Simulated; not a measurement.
# ZrO2 (Pca2_1): the host for defect calculations, part 3 of 4

Before any defect goes in: ZrO2 (Pca2_1) at rest, and how it screens a charge.

Plane-wave PAW DFT, PBEsol; relaxation of the host's cell and atoms; PAW set soft_1 (the session's first sound run).

So far. Step 3 (Dielectric tensors of the host): The principal values of the electronic dielectric tensor are 5.41, 5.43 and 5.73. The principal values of the static dielectric tensor are 22.67, 27.41 and 29.02.

### 4. Defect free supercell relaxed from its symmetric sites

This cell, the one that will hold the defects, is built from the relaxed host. Its coarser k-points can move the atoms a little, so it is relaxed from the symmetric sites, as the reference for the test of stability.

This step: plane-wave PAW DFT, PBEsol; relaxation of the defect-free supercell from its symmetric sites; PAW set soft_1.

System of this step: ZrO2 (Pca2_1). The cell holds 96 atoms: 32 Zr and 64 O. Its edges and angles: a = 10.514 Å, b = 11.386 Å, c = 10.141 Å, α = 90.0°, β = 90.0°, γ = 62.5°.

pristine.symmetric/input.yaml

```yaml
crystal:
  lattice:
    - [10.5137446382, 0.0, 0.0]
    - [5.2568723191, 10.1001495992, 0.0]
    - [0.0, 0.0, 10.1411094273]
  atoms:
    - { symbol: Zr, position: [0.0824308315, 0.8664134851, 0.3736626076] }
    - { symbol: Zr, position: [0.3324308315, 0.3664134851, 0.3736626076] }
    - { symbol: Zr, position: [0.1988443166, 0.1335865149, 0.3736626076] }
    - { symbol: Zr, position: [0.4488443166, 0.6335865149, 0.3736626076] }
    - { symbol: Zr, position: [0.1675691685, 0.6335865149, 0.1236626076] }
    - { symbol: Zr, position: [0.4175691685, 0.1335865149, 0.1236626076] }
    - { symbol: Zr, position: [0.0511556834, 0.3664134851, 0.1236626076] }
    - { symbol: Zr, position: [0.3011556834, 0.8664134851, 0.1236626076] }
    - { symbol: O, position: [0.2504575018, 0.7309417474, 0.2500385948] }
    - { symbol: O, position: [0.5004575018, 0.2309417474, 0.2500385948] }
    - { symbol: O, position: [0.2010587283, 0.9650224252, 0.3042992925] }
    - { symbol: O, position: [0.4510587282, 0.4650224252, 0.3042992925] }
    - { symbol: O, position: [0.1660811534, 0.5349775748, 0.3042992925] }
    - { symbol: O, position: [0.4160811534, 0.0349775748, 0.3042992925] }
    - { symbol: O, position: [0.2313992492, 0.2690582526, 0.2500385948] }
    - { symbol: O, position: [0.4813992492, 0.7690582526, 0.2500385948] }
    - { symbol: O, position: [0.0839188466, 0.9650224252, 0.0542992925] }
    - { symbol: O, position: [0.3339188466, 0.4650224252, 0.0542992925] }
    - { symbol: O, position: [-0.0004575018, 0.7690582526, 3.85948e-05] }
    - { symbol: O, position: [0.2495424982, 0.2690582526, 3.85948e-05] }
    - { symbol: O, position: [0.0489412718, 0.5349775748, 0.0542992925] }
    - { symbol: O, position: [0.2989412718, 0.0349775748, 0.0542992925] }
    - { symbol: O, position: [0.0186007508, 0.2309417474, 3.85948e-05] }
    - { symbol: O, position: [0.2686007508, 0.7309417474, 3.85948e-05] }
    - { symbol: Zr, position: [0.0824308315, 0.8664134851, 0.8736626076] }
    - { symbol: Zr, position: [0.3324308315, 0.3664134851, 0.8736626076] }
    - { symbol: Zr, position: [0.1988443166, 0.1335865149, 0.8736626076] }
    - { symbol: Zr, position: [0.4488443166, 0.6335865149, 0.8736626076] }
    - { symbol: Zr, position: [0.1675691685, 0.6335865149, 0.6236626076] }
    - { symbol: Zr, position: [0.4175691685, 0.1335865149, 0.6236626076] }
[... 60 atom lines left out ...]
    - { symbol: O, position: [0.4995424982, 0.7690582526, 0.5000385948] }
    - { symbol: O, position: [0.7495424982, 0.2690582526, 0.5000385948] }
    - { symbol: O, position: [0.5489412718, 0.5349775748, 0.5542992925] }
    - { symbol: O, position: [0.7989412718, 0.0349775748, 0.5542992925] }
    - { symbol: O, position: [0.5186007508, 0.2309417474, 0.5000385948] }
    - { symbol: O, position: [0.7686007508, 0.7309417474, 0.5000385948] }
basis:
  ecutwfc: 420
  xc_grid: 2
hamiltonian:
  xc: pbesol
  pseudopotentials: { kind: paw, paw: { folder: soft_1 }, xc_functional: pbe }
kpoints:
  mp_grid: { grid: [1, 1, 1], shift: [0.25, 0.25, 0.25] }
scf:
  occupations: { method: fermi_dirac, width: 0.01 }
  max_iter: 80
output:
  forces: true
relax:
  f_tol: 0.01
  max_steps: 60
  escape_saddle: false
checkpoint:
  write: "../pristine.symmetric.run"
  compress: false
  write_wavefunctions: false
  write_every: 100000
```

Launch:

```sh
$ dft run input.yaml --threads 8 --pin off --max-ram 22609MiB --backend cpu --events-out ev --progress --plain --runs-dir out
```

Numbers of over 12 decimals in the logs are rounded to 6 here.

What it wrote:

```text
[...]
Crystal: 96 atoms, lattice volume = 1076.888 Å³
Basis set: ecut = 420 eV, 21045 PW (Γ), exchange–correlation on 144×160×144 points (8 copies of the dense FFT grid, shifted against one another)
Bands: 480, of which v1, the nominal top of the filled ones, is band 384 counted from 1 (383 counted from 0)
Symmetry: 8 space group operations
k-points: 1
[...]
SCF iter   1: F=—  HF=-168185.959685 eV  |F-HF|=—  |Δ(HF+E_count)|=         —  Δρ=5.27e-2  dr2=2.48e1  ethr=3.10e-3  ⟨swp⟩=6.0  Hψ=1713  notcnv=0  defer=64
[...]
SCF iter   9: F=-168184.039565 eV  HF=-168184.039565 eV  |F-HF|=7.28e-9  |Δ(HF+E_count)|=   2.34e-6  Δρ=2.86e-6  dr2=7.74e-8  ethr=3.03e-10  ⟨swp⟩=2.0  Hψ=1258  notcnv=0
SCF 1 converged in 9 iterations: F = -168184.039565 eV  dr2 = 7.74e-8
[...]
relax step   1: F+E_penalty+E_count = -168184.03956469 eV  Δ(F+E_penalty+E_count) = +0.000e0 eV  max|allowed force component| = 1.281e-2 eV/Å  Δτ_max = 0.0000 Å  (9 SCF iters, dr2 threshold 2.50e-6 eV, accepted)
[...]
SCF iter   5: F=-168184.039728 eV  HF=-168184.039728 eV  |F-HF|=3.46e-9  |Δ(HF+E_count)|=   1.83e-8  Δρ=1.37e-6  dr2=2.12e-8  ethr=1.30e-11  ⟨swp⟩=3.0  Hψ=1252  notcnv=0
SCF 2 converged in 5 iterations: F = -168184.039728 eV  dr2 = 2.12e-8
relax step   2: F+E_penalty+E_count = -168184.03972847 eV  Δ(F+E_penalty+E_count) = -1.638e-4 eV  max|allowed force component| = 8.136e-3 eV/Å  Δτ_max = 0.0011 Å  (5 SCF iters, accepted)
SCF converged after 5 iterations
Free energy (F): -168184.039728 eV
[...]
Internal energy: -168184.039728 eV  (E = F + TS)
E sigma→0 (E₀):  -168184.039728 eV
Fermi energy:    13.033090 eV
[...]
--- Forces (eV/Å), atoms counted from 1 ---
  atom   1  Zr     0.00125749    -0.00195562     0.00289232
  atom   2  Zr     0.00125749    -0.00195562     0.00289232
  atom   3  Zr     0.00397394    -0.00036323    -0.00063728
  atom   4  Zr     0.00397394    -0.00036323    -0.00063728
  atom   5  Zr     0.00470988     0.00165817     0.00503206
  atom   6  Zr     0.00470988     0.00165817     0.00503206
  atom   7  Zr     0.00314520     0.00099668    -0.00011135
  atom   8  Zr     0.00314520     0.00099668    -0.00011135
  atom   9  O     -0.00813676     0.00097106    -0.00296134
  atom  10  O     -0.00813676     0.00097106    -0.00296134
  atom  11  O      0.00215505     0.00261069    -0.00285318
  atom  12  O      0.00215505     0.00261069    -0.00285318
  atom  13  O     -0.00033758    -0.00076538    -0.00064317
  atom  14  O     -0.00033758    -0.00076538    -0.00064317
  atom  15  O     -0.00021747     0.00090047     0.00463875
  atom  16  O     -0.00021747     0.00090047     0.00463875
  atom  17  O     -0.00254649     0.00205269    -0.00231889
  atom  18  O     -0.00254649     0.00205269    -0.00231889
  atom  19  O      0.00451740     0.00004312    -0.00264025
  atom  20  O      0.00451740     0.00004312    -0.00264025
  atom  21  O     -0.00633018    -0.00461127    -0.00494225
  atom  22  O     -0.00633018    -0.00461127    -0.00494225
  atom  23  O     -0.00220116    -0.00153537     0.00454271
  atom  24  O     -0.00220116    -0.00153537     0.00454271
  atom  25  Zr     0.00125749    -0.00195562     0.00289232
  atom  26  Zr     0.00125749    -0.00195562     0.00289232
  atom  27  Zr     0.00397394    -0.00036323    -0.00063728
  atom  28  Zr     0.00397394    -0.00036323    -0.00063728
  atom  29  Zr     0.00470988     0.00165817     0.00503206
  atom  30  Zr     0.00470988     0.00165817     0.00503206
  atom  31  Zr     0.00314520     0.00099668    -0.00011135
  atom  32  Zr     0.00314520     0.00099668    -0.00011135
  atom  33  O     -0.00813676     0.00097106    -0.00296134
  atom  34  O     -0.00813676     0.00097106    -0.00296134
  atom  35  O      0.00215505     0.00261069    -0.00285318
  atom  36  O      0.00215505     0.00261069    -0.00285318
  atom  37  O     -0.00033758    -0.00076538    -0.00064317
  atom  38  O     -0.00033758    -0.00076538    -0.00064317
  atom  39  O     -0.00021747     0.00090047     0.00463875
  atom  40  O     -0.00021747     0.00090047     0.00463875
[...]
atom  85  O     -0.00033758    -0.00076538    -0.00064317
  atom  86  O     -0.00033758    -0.00076538    -0.00064317
  atom  87  O     -0.00021747     0.00090047     0.00463875
  atom  88  O     -0.00021747     0.00090047     0.00463875
  atom  89  O     -0.00254649     0.00205269    -0.00231889
  atom  90  O     -0.00254649     0.00205269    -0.00231889
  atom  91  O      0.00451740     0.00004312    -0.00264025
  atom  92  O      0.00451740     0.00004312    -0.00264025
  atom  93  O     -0.00633018    -0.00461127    -0.00494225
  atom  94  O     -0.00633018    -0.00461127    -0.00494225
  atom  95  O     -0.00220116    -0.00153537     0.00454271
  atom  96  O     -0.00220116    -0.00153537     0.00454271
  max |Σ_I F_I| component: 8.55e-5 eV/Å
--- Relaxed structure (2 steps of the walk, 2 accepted, 0 SCFs on fresh bases) ---
  F+E_penalty+E_count = -168184.03972847 eV   max|allowed force component| = 8.136e-3 eV/Å
  atoms:
    - { symbol: Zr, position: [0.082387, 0.866392, 0.373644] }
    - { symbol: Zr, position: [0.332387, 0.366392, 0.373644] }
    - { symbol: Zr, position: [0.198895, 0.133546, 0.373694] }
    - { symbol: Zr, position: [0.448895, 0.633546, 0.373694] }
    - { symbol: Zr, position: [0.167649, 0.633609, 0.123650] }
    - { symbol: Zr, position: [0.417649, 0.133609, 0.123650] }
    - { symbol: Zr, position: [0.051128, 0.366453, 0.123685] }
    - { symbol: Zr, position: [0.301128, 0.866453, 0.123685] }
    - { symbol: O, position: [0.250455, 0.730971, 0.250082] }
    - { symbol: O, position: [0.500455, 0.230971, 0.250082] }
    - { symbol: O, position: [0.200996, 0.965038, 0.304322] }
    - { symbol: O, position: [0.450996, 0.465038, 0.304322] }
    - { symbol: O, position: [0.166084, 0.534961, 0.304192] }
    - { symbol: O, position: [0.416084, 0.034961, 0.304192] }
    - { symbol: O, position: [0.231397, 0.268996, 0.250041] }
    - { symbol: O, position: [0.481397, 0.768996, 0.250041] }
    - { symbol: O, position: [0.083893, 0.965004, 0.054225] }
    - { symbol: O, position: [0.333893, 0.465004, 0.054225] }
    - { symbol: O, position: [-0.000450, 0.769038, 7.305346280116552e-5] }
    - { symbol: O, position: [0.249550, 0.269038, 7.305346280116552e-5] }
    - { symbol: O, position: [0.048948, 0.535003, 0.054363] }
    - { symbol: O, position: [0.298948, 0.035003, 0.054363] }
    - { symbol: O, position: [0.018617, 0.230989, 2.9275963007188038e-5] }
    - { symbol: O, position: [0.268617, 0.730989, 2.9275963007188038e-5] }
    - { symbol: Zr, position: [0.082387, 0.866392, 0.873644] }
    - { symbol: Zr, position: [0.332387, 0.366392, 0.873644] }
    - { symbol: Zr, position: [0.198895, 0.133546, 0.873694] }
    - { symbol: Zr, position: [0.448895, 0.633546, 0.873694] }
    - { symbol: Zr, position: [0.167649, 0.633609, 0.623650] }
    - { symbol: Zr, position: [0.417649, 0.133609, 0.623650] }
    - { symbol: Zr, position: [0.051128, 0.366453, 0.623685] }
    - { symbol: Zr, position: [0.301128, 0.866453, 0.623685] }
    - { symbol: O, position: [0.250455, 0.730971, 0.750082] }
    - { symbol: O, position: [0.500455, 0.230971, 0.750082] }
    - { symbol: O, position: [0.200996, 0.965038, 0.804322] }
    - { symbol: O, position: [0.450996, 0.465038, 0.804322] }
    - { symbol: O, position: [0.166084, 0.534961, 0.804192] }
    - { symbol: O, position: [0.416084, 0.034961, 0.804192] }
    - { symbol: O, position: [0.231397, 0.268996, 0.750041] }
    - { symbol: O, position: [0.481397, 0.768996, 0.750041] }
    - { symbol: O, position: [0.083893, 0.965004, 0.554225] }
    - { symbol: O, position: [0.333893, 0.465004, 0.554225] }
    - { symbol: O, position: [-0.000450, 0.769038, 0.500073] }
    - { symbol: O, position: [0.249550, 0.269038, 0.500073] }
    - { symbol: O, position: [0.048948, 0.535003, 0.554363] }
    - { symbol: O, position: [0.298948, 0.035003, 0.554363] }
    - { symbol: O, position: [0.018617, 0.230989, 0.500029] }
    - { symbol: O, position: [0.268617, 0.730989, 0.500029] }
    - { symbol: Zr, position: [0.582387, 0.866392, 0.373644] }
    - { symbol: Zr, position: [0.832387, 0.366392, 0.373644] }
    - { symbol: Zr, position: [0.698895, 0.133546, 0.373694] }
    - { symbol: Zr, position: [0.948895, 0.633546, 0.373694] }
    - { symbol: Zr, position: [0.667649, 0.633609, 0.123650] }
    - { symbol: Zr, position: [0.917649, 0.133609, 0.123650] }
    - { symbol: Zr, position: [0.551128, 0.366453, 0.123685] }
    - { symbol: Zr, position: [0.801128, 0.866453, 0.123685] }
    - { symbol: O, position: [0.750455, 0.730971, 0.250082] }
    - { symbol: O, position: [1.000455, 0.230971, 0.250082] }
    - { symbol: O, position: [0.700996, 0.965038, 0.304322] }
    - { symbol: O, position: [0.950996, 0.465038, 0.304322] }
    - { symbol: O, position: [0.666084, 0.534961, 0.304192] }
    - { symbol: O, position: [0.916084, 0.034961, 0.304192] }
    - { symbol: O, position: [0.731397, 0.268996, 0.250041] }
    - { symbol: O, position: [0.981397, 0.768996, 0.250041] }
[...]
- { symbol: Zr, position: [0.582387, 0.866392, 0.873644] }
    - { symbol: Zr, position: [0.832387, 0.366392, 0.873644] }
    - { symbol: Zr, position: [0.698895, 0.133546, 0.873694] }
    - { symbol: Zr, position: [0.948895, 0.633546, 0.873694] }
    - { symbol: Zr, position: [0.667649, 0.633609, 0.623650] }
    - { symbol: Zr, position: [0.917649, 0.133609, 0.623650] }
    - { symbol: Zr, position: [0.551128, 0.366453, 0.623685] }
    - { symbol: Zr, position: [0.801128, 0.866453, 0.623685] }
[...]
- { symbol: O, position: [0.666084, 0.534961, 0.804192] }
    - { symbol: O, position: [0.916084, 0.034961, 0.804192] }
    - { symbol: O, position: [0.731397, 0.268996, 0.750041] }
    - { symbol: O, position: [0.981397, 0.768996, 0.750041] }
    - { symbol: O, position: [0.583893, 0.965004, 0.554225] }
    - { symbol: O, position: [0.833893, 0.465004, 0.554225] }
    - { symbol: O, position: [0.499550, 0.769038, 0.500073] }
    - { symbol: O, position: [0.749550, 0.269038, 0.500073] }
    - { symbol: O, position: [0.548948, 0.535003, 0.554363] }
    - { symbol: O, position: [0.798948, 0.035003, 0.554363] }
    - { symbol: O, position: [0.518617, 0.230989, 0.500029] }
    - { symbol: O, position: [0.768617, 0.730989, 0.500029] }
```

Wall time 29 s (8 threads of Arm Neoverse V2, shared host); peak memory 2.6 GiB; 3.7 min of CPU time.

Hardly anything moved in the relaxation; the energy changed by under 0.2 meV an atom.

(Part 3 of 4 ends here.)

[Logs are printed without paths, hosts, clocks, repeated set-up lines and the standing remarks that a program may print on its own settings, such as how far it seeks lower states.]

[Hosts, paths, dates, database ids (printed as entryN), source tags and the programs' standing remarks are cut or masked in the printed files.]

[Runs of the host that timed out are not shown.]

[For some hosts the program warned that the k-mesh of the response run may be too coarse for force constants and the static dielectric constant; such warnings are not always shown.]
